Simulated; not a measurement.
# Angle-resolved view of the (001) face of NaBi (slab Na3Bi2), part 2 of 3

Aim: the bands that angle-resolved photoemission would see on the (001) face of NaBi (slab Na3Bi2), and the vacuum level. Spin–orbit coupling is left out of the bands unless a step names it.

DFT, LDA, plane-wave PAW, default files, scalar-relativistic.

So far, work function, upper face (eV): step 3 (relaxation) 2.90.

## Step 4: Layer-resolved bands, DOS and potential

This is the main run. States are solved along the surface zone's path and weighed by where they lie along the normal, since photoemission sees the top layers.

The input, input.yaml:

```yaml
crystal:
  lattice:
    - [3.40520362, 0.0, 0.0]
    - [0.0, 3.40520362, 0.0]
    - [0.0, 0.0, 25.73427724]
  atoms:
    - { symbol: Na, position: [0.5, 0.5, 0.6729855986] }
    - { symbol: Bi, position: [1.0, 1.0, 0.590597775] }
    - { symbol: Na, position: [0.5, 0.5, 0.5] }
    - { symbol: Bi, position: [1.0, 1.0, 0.409402225] }
    - { symbol: Na, position: [0.5, 0.5, 0.3270144014] }
kpoints:
  mp_grid: { grid: [12, 12, 1] }
scf:
  occupations: { method: fermi_dirac, width: 0.05 }
  n_extra_bands: 8
hamiltonian:
  xc: lda
  pseudopotentials: { kind: paw }
output:
  forces: true
  write_potential: true
  volumetric_format: []
  efg: { contact_densities: true }
  dos:
    projected: true
    de: 0.05
    e_range: [-30, 12]
    method: { smearing: { sigma: 0.15, scheme: gaussian } }
  eigenstates:
    kpoints:
      - [0.5, 0.5, 0.0]
      - [0.475, 0.475, 0.0]
      - [0.45, 0.45, 0.0]
      - [0.425, 0.425, 0.0]
      - [0.4, 0.4, 0.0]
      - [0.375, 0.375, 0.0]
      # [... 40 more points ...]
      - [0.5, 0.42857143, 0.0]
      - [0.5, 0.46428571, 0.0]
    e_range: [-8.0, 4.0]
    unfold:
      supercell_matrix: [[1, 0, 0], [0, 1, 0], [0, 0, 1]]
      layers:
        axis: 3
        edges: [0.155435, 0.429076, 0.452717, 0.547283, 0.570924, 0.844565]
```

Command:

```sh
$ dft run input.yaml --threads 2 --pin off --max-ram 4096MiB --backend cpu --events-out ev --progress --plain --runs-dir out
```

Numbers of over 12 decimals in the logs are rounded to 6 here.

What it wrote:

```text
[...]
Crystal: 5 atoms, lattice volume = 298.400 Å³
Basis set: ecut = 420 eV, 5835 PW (Γ)
Bands: 37, of which v1, the nominal top of the filled ones, is band 29 counted from 1 (28 counted from 0)
Symmetry: 16 space group operations
[...]
k-points: 28 of 144
[...]
SCF iter   1: F=—  HF=-28572.593321 eV  |F-HF|=—  |Δ(HF+E_count)|=         —  Δρ=4.59e-3  dr2=9.50e-2  ethr=1.77e-3  ⟨swp⟩=9.6  Hψ=5051  notcnv=0  defer=7
[...]
SCF iter   7: F=-28572.570070 eV  HF=-28572.570070 eV  |F-HF|=5.91e-8  |Δ(HF+E_count)|=   2.25e-7  Δρ=3.40e-6  dr2=9.49e-8  ethr=1.75e-10  ⟨swp⟩=17.5  Hψ=8057  notcnv=0
SCF 1 converged in 7 iterations: F = -28572.570070 eV  dr2 = 9.49e-8
[...]
SCF converged after 7 iterations
Free energy (F): -28572.570070 eV
[...]
Internal energy: -28572.545124 eV  (E = F + TS)
E sigma→0 (E₀):  -28572.557597 eV
Entropy (-TS):   -0.024946 eV (-4.989 meV/atom)
Fermi energy:    1.741596 eV
[...]
--- Forces (eV/Å), atoms counted from 1 ---
  atom   1  Na     0.00000000     0.00000000     0.01498051
  atom   2  Bi     0.00000000     0.00000000     0.00508293
  atom   3  Na     0.00000000     0.00000000     0.00000000
  atom   4  Bi     0.00000000     0.00000000    -0.00508293
  atom   5  Na     0.00000000     0.00000000    -0.01498051
  max |Σ_I F_I| component: 0.00e0 eV/Å
[...]
atom   1  Na V_zz =    +0.621084   η = 0.0000   by run symmetry: allowed
            electrostatic potential = -971.923774 V   contact ρ = 5838.400067 e/Å³
  atom   2  Bi V_zz =   -61.087112   η = 0.0000   by run symmetry: allowed
            electrostatic potential = -17820.425148 V   contact ρ = 17837435.839036 e/Å³
  atom   3  Na V_zz =    -0.335141   η = 0.0000   by run symmetry: allowed
            electrostatic potential = -972.450621 V   contact ρ = 5837.779361 e/Å³
  atom   4  Bi V_zz =   -61.087112   η = 0.0000   by run symmetry: allowed
            electrostatic potential = -17820.425148 V   contact ρ = 17837435.839036 e/Å³
  atom   5  Na V_zz =    +0.621084   η = 0.0000   by run symmetry: allowed
            electrostatic potential = -971.923774 V   contact ρ = 5838.400067 e/Å³
--- Band table (eV; the first three rows and the last of 28) ---
  k-point 0: bands = [... 25 lower, -1.4718, 0.8569, 1.5038, 3.5431, 4.2218, 4.4230, 4.4230, 4.5308, ... 4 higher]
  k-point 1: bands = [... 25 lower, -1.3844, 0.9354, 1.5846, 3.3084, 3.5347, 3.7414, 4.3235, 4.5062, ... 4 higher]
  k-point 2: bands = [... 25 lower, -1.1285, 1.0771, 1.6997, 1.7890, 1.9765, 3.9385, 4.5838, 4.7455, ... 4 higher]
  k-point 27: bands = [... 25 lower, -1.0383, -0.9064, -0.9064, 1.5351, 2.4493, 4.0425, 4.3901, 5.2415, ... 4 higher]
```

The job ended after 7.9 s (2 threads of AMD EPYC 9R45, shared host; peak memory 0.76 GiB).

Numbers from this step:

- free energy: -28572.5701 eV
- energy at zero smearing: -28572.5576 eV
- smearing term TS: 0.02495 eV
- Fermi energy: 1.742 eV
- share of occupied states in no projected shell: 0.0041 of the occupied states in the window
- DOS at the Fermi level: 2.875 states/eV/cell
- work function, upper face: 2.869 eV
- work function, lower face: 2.869 eV

A(k,E), total over k along the path and E. Zero: Fermi level.

Ten even steps from '_' (0.01 eV⁻¹) to '@' (6.84 eV⁻¹), each cell a mean:
```
::--::::______..::::--**@@%%**==::::....::--====----------::
::..__..::______..::==##====::::..__......::::==--::::__..::
________..::______..**--::--::________::------==--..________
__________::::____==--______::______..--::::::::::__________
....________::::====________....__::::..________::______....
__....________--**::________..::::::..____________..__....__
::......____..==::..::::::::::--::________________--::....::
__..........====..::::......::::..____________....::::::..__
______....++==..______......____::______..::::......==______
______..****::__________________::......____....::....::____
__..::**++::....________________..--....::......______::::__
####**::____........__________..::--::..______________..++##
::..__________....................::--______________::--::::
________________....__________....__::..________..--::______
____________________..::..::....______::::..::----..________
________________________________________::::::..____________
____________________________________________________________
____________________________________________________________
____________________________________________________________
____________________________________________________________
____________________________________________________________
____________________________________________________________
```
Columns: k along the path (Å⁻¹) from 0 to 3.15; rows upwards: E (eV) from -7.7 to 2.97.

A(k,E), top over k along the path and E. Zero: Fermi level.

Ten even steps from '0' (0.00 eV⁻¹) to '9' (2.17 eV⁻¹), each cell a mean:
```
233310012226976422123455443332
210230001248452210112335432012
000022000263242000024445310000
000003200530003000243222200000
110001335500001112310000200011
011000148310001333100000020110
111100153222223431000000032011
001111542222222310000001232100
000116510001110120001221014000
000167300000000021110001101200
113762120000000013111110000221
887310112100000123210000000168
221000010122222102300000002432
000000001100000110220000133000
000000000011111000033223310000
000000000000000000002321000000
000000000000000000000000000000
000000000000000000000000000000
000000000000000000000000000000
000000000000000000000000000000
000000000000000000000000000000
000000000000000000000000000000
```
Columns: k along the path (Å⁻¹) from 0 to 3.15; rows upwards: E (eV) from -7.7 to 2.97.

A(k,E), middle over k along the path and E. Zero: Fermi level.

Values in eV⁻¹, 12 rows by 16 columns, each cell a mean:
```
0.24 0.16 0.07 0.04 0.14 0.19 0.35 0.26 0.19 0.26 0.20 0.32 0.30 0.25 0.31 0.25
0.05 0.03 0.11 0.05 0.04 0.25 0.16 0.18 0.05 0.04 0.30 0.29 0.37 0.21 0.04 0.05
0.16 0.05 0.03 0.13 0.20 0.09 0.02 0.07 0.06 0.12 0.11 0.13 0.07 0.08 0.06 0.16
0.30 0.19 0.06 0.10 0.25 0.12 0.08 0.10 0.17 0.07 0.02 0.02 0.03 0.17 0.21 0.30
0.06 0.27 0.24 0.26 0.08 0.11 0.14 0.13 0.13 0.03 0.09 0.15 0.17 0.30 0.30 0.06
0.04 0.15 0.48 0.21 0.06 0.02 0.02 0.02 0.06 0.17 0.25 0.32 0.31 0.14 0.11 0.05
0.25 0.18 0.06 0.27 0.19 0.12 0.09 0.11 0.15 0.36 0.17 0.05 0.03 0.02 0.10 0.24
0.02 0.01 0.01 0.03 0.24 0.29 0.23 0.27 0.30 0.12 0.10 0.04 0.07 0.13 0.07 0.02
0.01 0.01 0.01 0.01 0.02 0.07 0.16 0.11 0.03 0.01 0.07 0.13 0.09 0.02 0.01 0.01
0.00 0.00 0.00 0.00 0.01 0.01 0.01 0.01 0.01 0.01 0.01 0.01 0.01 0.00 0.00 0.00
0.00 0.00 0.00 0.00 0.00 0.00 0.00 0.00 0.00 0.00 0.00 0.00 0.00 0.00 0.00 0.00
0.00 0.00 0.00 0.00 0.00 0.00 0.00 0.00 0.00 0.00 0.00 0.00 0.00 0.00 0.00 0.00
```
Columns: k along the path (Å⁻¹) from 0 to 3.15; rows upwards: E (eV) from -7.7 to 2.97.

Peaks of A(k,E) at the labelled points: for each region the eleven nearest the zero at most, each over 6 % of that point's highest, and the highest may be left out; weight and spread sum the levels within three half widths or 0.3 eV, so near peaks share levels. Peaks of the spectral function, the first 40 of 57 rows:

```
point  weight on  E (eV)  A (1/eV)  weight near the peak  rms spread of levels (eV)
    M      total   -2.72     7.127                     4                      0.066
    M      total    -0.2     2.225                     1                          0
    M      total     0.7     2.232                     1                          0
    M      total    2.32     2.555                     2                      0.174
    M      total    2.64     2.613                     2                      0.174
    M        top    -2.7     2.699                 1.516                      0.066
    M        top    -0.2     0.573                 0.254                          0
    M        top     0.7     0.704                 0.316                          0
    M        top    2.32     0.857                 0.716                      0.173
    M        top    2.64     0.981                 0.716                      0.173
    M     middle   -2.74     0.527                 0.288                      0.064
    M     middle    -0.2      0.71                 0.328                          0
    M     middle     0.7     0.359                 0.156                          0
    M     middle     2.3     0.378                 0.224                      0.161
    M     middle    2.64     0.248                 0.224                      0.161
    Γ      total   -4.16     2.184                     1                          0
    Γ      total   -3.22     2.194                     1                          0
    Γ      total   -0.88     2.272                     1                          0
    Γ      total   -0.24     2.283                     1                          0
    Γ      total     1.8     2.499                     1                          0
    Γ      total    2.76     9.523                     6                       0.12
    Γ        top   -4.16     0.569                 0.257                          0
    Γ        top   -3.22     0.776                 0.356                          0
    Γ        top   -0.88     0.949                 0.419                          0
    Γ        top   -0.24     0.984                 0.434                          0
    Γ        top     1.8     0.818                 0.328                          0
    Γ        top    2.74     3.143                 1.903                       0.11
    Γ     middle   -4.16     0.737                 0.345                          0
    Γ     middle   -3.22     0.278                 0.122                          0
    Γ     middle   -0.88     0.327                 0.149                          0
    Γ     middle   -0.24     0.162                 0.066                          0
    Γ     middle     1.8     0.348                 0.153                          0
    Γ     middle    2.74     0.659                 0.389                      0.098
    X      total   -4.48     2.872                     2                       0.11
    X      total   -4.32     2.874                     2                       0.11
    X      total   -2.06     2.215                     1                          0
    X      total   -1.18     2.215                     1                          0
    X      total    1.24     2.419                     1                          0
    X      total    1.76     2.823                     2                      0.152
    X      total    2.04     2.837                     2                      0.152
```

The DOS has structure finer than the step of the table below, so its rows give means over 1 eV, whole bins alone (the curve runs from -27.0 to 3.88 eV). Peaks (eV: height): total -25.0: 42.7, -24.5: 20.6, -22.4: 62.0; Bi 6p -3.8: 1.58, -2.8: 2.64, -1.5: 2.64, 0.1: 1.80; Bi 6s -10.5: 2.21; Na 3s 1.3: 1.43, 2.0: 1.45, 2.6: 1.06, 3.0: 1.13; Na 3p* 3.7: 3.37.

* holds the states left over by the projection beside any projected weight of its own. Table of DOS by E, zero at the Fermi level; means over each step; values in states/eV/cell:

```
E (eV)    total    Bi 6p    Bi 6s    Na 3s   Na 3p*    Bi 5d    Na 2p
   -26  0.00143        0        0        0        0        0  0.00142
   -25     14.8   0.0157  0.00158  0.00545        0  0.00618     14.8
   -24     3.17  0.00409   3.1e-4  0.00112        0  0.00175     3.17
   -23     5.79  0.00226   8.1e-4  0.00108  0.00234     5.78        0
   -22     14.2  0.00417  0.00116  0.00236  0.00576     14.2        0
   -21        0        0        0        0        0        0        0
   -20        0        0        0        0        0        0        0
   -19        0        0        0        0        0        0        0
   -18        0        0        0        0        0        0        0
   -17        0        0        0        0        0        0        0
   -16        0        0        0        0        0        0        0
   -15        0        0        0        0        0        0        0
   -14        0        0        0        0        0        0        0
   -13        0        0   3.0e-5   1.1e-5        0        0        0
   -12    0.712   0.0274    0.564    0.118  0.00165   4.0e-4        0
   -11     1.70    0.107     1.47    0.118  0.00459  0.00109        0
   -10     1.30   0.0813     1.19   0.0181  0.00301   6.9e-4        0
    -9    0.294  0.00893    0.284   3.2e-4   5.8e-4        0        0
    -8        0        0        0        0        0        0        0
    -7        0        0        0        0        0        0        0
    -6        0        0        0        0        0        0        0
    -5   0.0323   0.0290   5.8e-6  0.00317   9.8e-5        0        0
    -4     1.25     1.06   0.0171    0.166  0.00703   4.9e-4        0
    -3     2.38     1.97   0.0707    0.310   0.0249  0.00152        0
    -2     2.35     1.99   0.0769    0.245   0.0454  0.00160        0
    -1     2.09     1.63   0.0960    0.278   0.0848  0.00129        0
     0     2.04     1.31   0.0881    0.490    0.149  0.00123        0
     1     1.98    0.799   0.0420    0.925    0.217  0.00109        0
     2     2.79    0.982   0.0346     1.05    0.724  0.00122        0
     3     4.27    0.996   0.0200    0.900     2.35   9.5e-4        0
```

Simulated valence spectra by photon energy, shown to 13 eV, since a deeper line would dwarf them at some energies; the 100 % can be that line's tail at the edge; this run's widths, added to any smearing of the DOS itself: Gaussian 0.35 eV, Lorentzian 0.1 eV. Intensity against binding energy, zero at the Fermi level; values in % of the maximum within 13 eV:

```
binding energy (eV)  21.2 eV  40.8 eV  1486.7 eV  2150 eV  5414.7 eV
               -1.0    0.925     1.61       1.12     1.07      0.899
               -0.5     2.28     3.25       2.37     2.31       2.02
                0.0     32.4     40.4       30.2     29.7       26.8
                0.5     53.2     63.4       50.1     49.3       44.9
                1.0     65.7     68.9       58.4     58.1       53.4
                1.5     98.1     95.1       86.8     86.8       80.2
                2.0     79.6     79.7       69.9     69.7       64.1
                2.5     93.1     93.4       81.8     81.5       74.8
                3.0     92.5     92.3       81.9     81.5       74.9
                3.5     57.0     56.3       49.8     49.6       45.3
                4.0     53.7     52.6       46.7     46.5       42.6
                4.5     15.0     15.1       13.2     13.2       12.0
                5.0     1.79     2.76       2.09     2.02       1.71
                5.5    0.811     1.90       1.30     1.23      0.979
                6.0    0.541     1.70       1.12     1.05      0.803
                6.5    0.412     1.64       1.08     1.00      0.750
                7.0    0.346     1.64       1.11     1.03      0.768
                7.5    0.324     1.70       1.21     1.13      0.857
                8.0    0.354     1.80       1.45     1.36       1.08
                8.5    0.573     2.04       2.28     2.18       1.89
                9.0     4.53     4.64       15.1     15.0       14.8
                9.5     12.5     10.1       38.8     38.8       38.7
               10.0     20.0     15.8       60.0     60.0       60.0
               10.5     32.2     25.3       98.4     98.5       98.5
               11.0     22.0     22.5       76.1     75.9       75.5
               11.5        -     19.7       58.9     58.6       57.9
               12.0        -     12.8       34.5     34.1       33.3
               12.5        -     3.94       4.69     4.49       3.89
```

Maxima picked by a test of local sharpness, so broad peaks and shoulders can be missing; peaks within 0.45 eV of a curve's cut are left out. Valence peaks, by row:

```
photon energy (eV)  binding energy (eV)  height (% of the maximum within 13 eV)  main shell  its share (%)
              21.2                10.55                                   32.65       Bi 6s           84.6
              21.2                 3.85                                   58.58       Bi 6p          97.79
              21.2                  2.8                                     100       Bi 6p             97
              21.2                  1.5                                   98.62       Bi 6p          97.14
              40.8                25.05                                   22302       Na 2p          99.87
              40.8                 22.4                                   17088       Bi 5d          99.82
              40.8                 10.6                                   25.84       Bi 6s          64.08
              40.8                  3.8                                    57.5       Bi 6p          86.82
              40.8                  2.8                                     100       Bi 6p          84.59
              40.8                 1.55                                    95.6       Bi 6p          87.15
              40.8                  0.7                                   69.44       Bi 6p          67.65
              1487                25.05                                    1309       Na 2p          98.17
              1487                 22.4                                   13888       Bi 5d          99.98
              1487                10.55                                     100       Bi 6s          93.82
              1487                 3.85                                   50.96       Bi 6p          92.39
              1487                  2.8                                   88.25       Bi 6p          90.34
              1487                  1.5                                   87.28       Bi 6p          90.22
              2150                25.05                                   650.1       Na 2p          96.66
              2150                 22.4                                   12557       Bi 5d          99.98
              2150                10.55                                     100       Bi 6s          94.14
              2150                 3.85                                   50.76       Bi 6p          93.58
              2150                  2.8                                   87.92       Bi 6p          91.47
              2150                  1.5                                    87.3       Bi 6p          90.98
              5415                25.05                                   113.3       Na 2p             89
              5415                24.55                                   69.14       Na 2p          75.38
              5415                 22.4                                    7013       Bi 5d          99.99
              5415                10.55                                     100       Bi 6s          95.32
              5415                 3.85                                   46.46       Bi 6p          95.22
              5415                  2.8                                   80.75       Bi 6p          92.77
              5415                  1.5                                   80.72       Bi 6p          91.65
```

[end of part 2 of 3]

[Logs are printed without paths, hosts, clocks, repeated set-up lines and the standing remarks that a program may print on its own settings, such as how far it seeks lower states.]

[Hosts, paths, dates, database ids (printed as entryN), source tags and the programs' standing remarks are cut or masked in the printed files.]

[Maps of the electrostatic potential energy from the program leave out the sawtooth potential of an applied field or a dipole correction, so their vacuum need not be flat; work functions include it.]
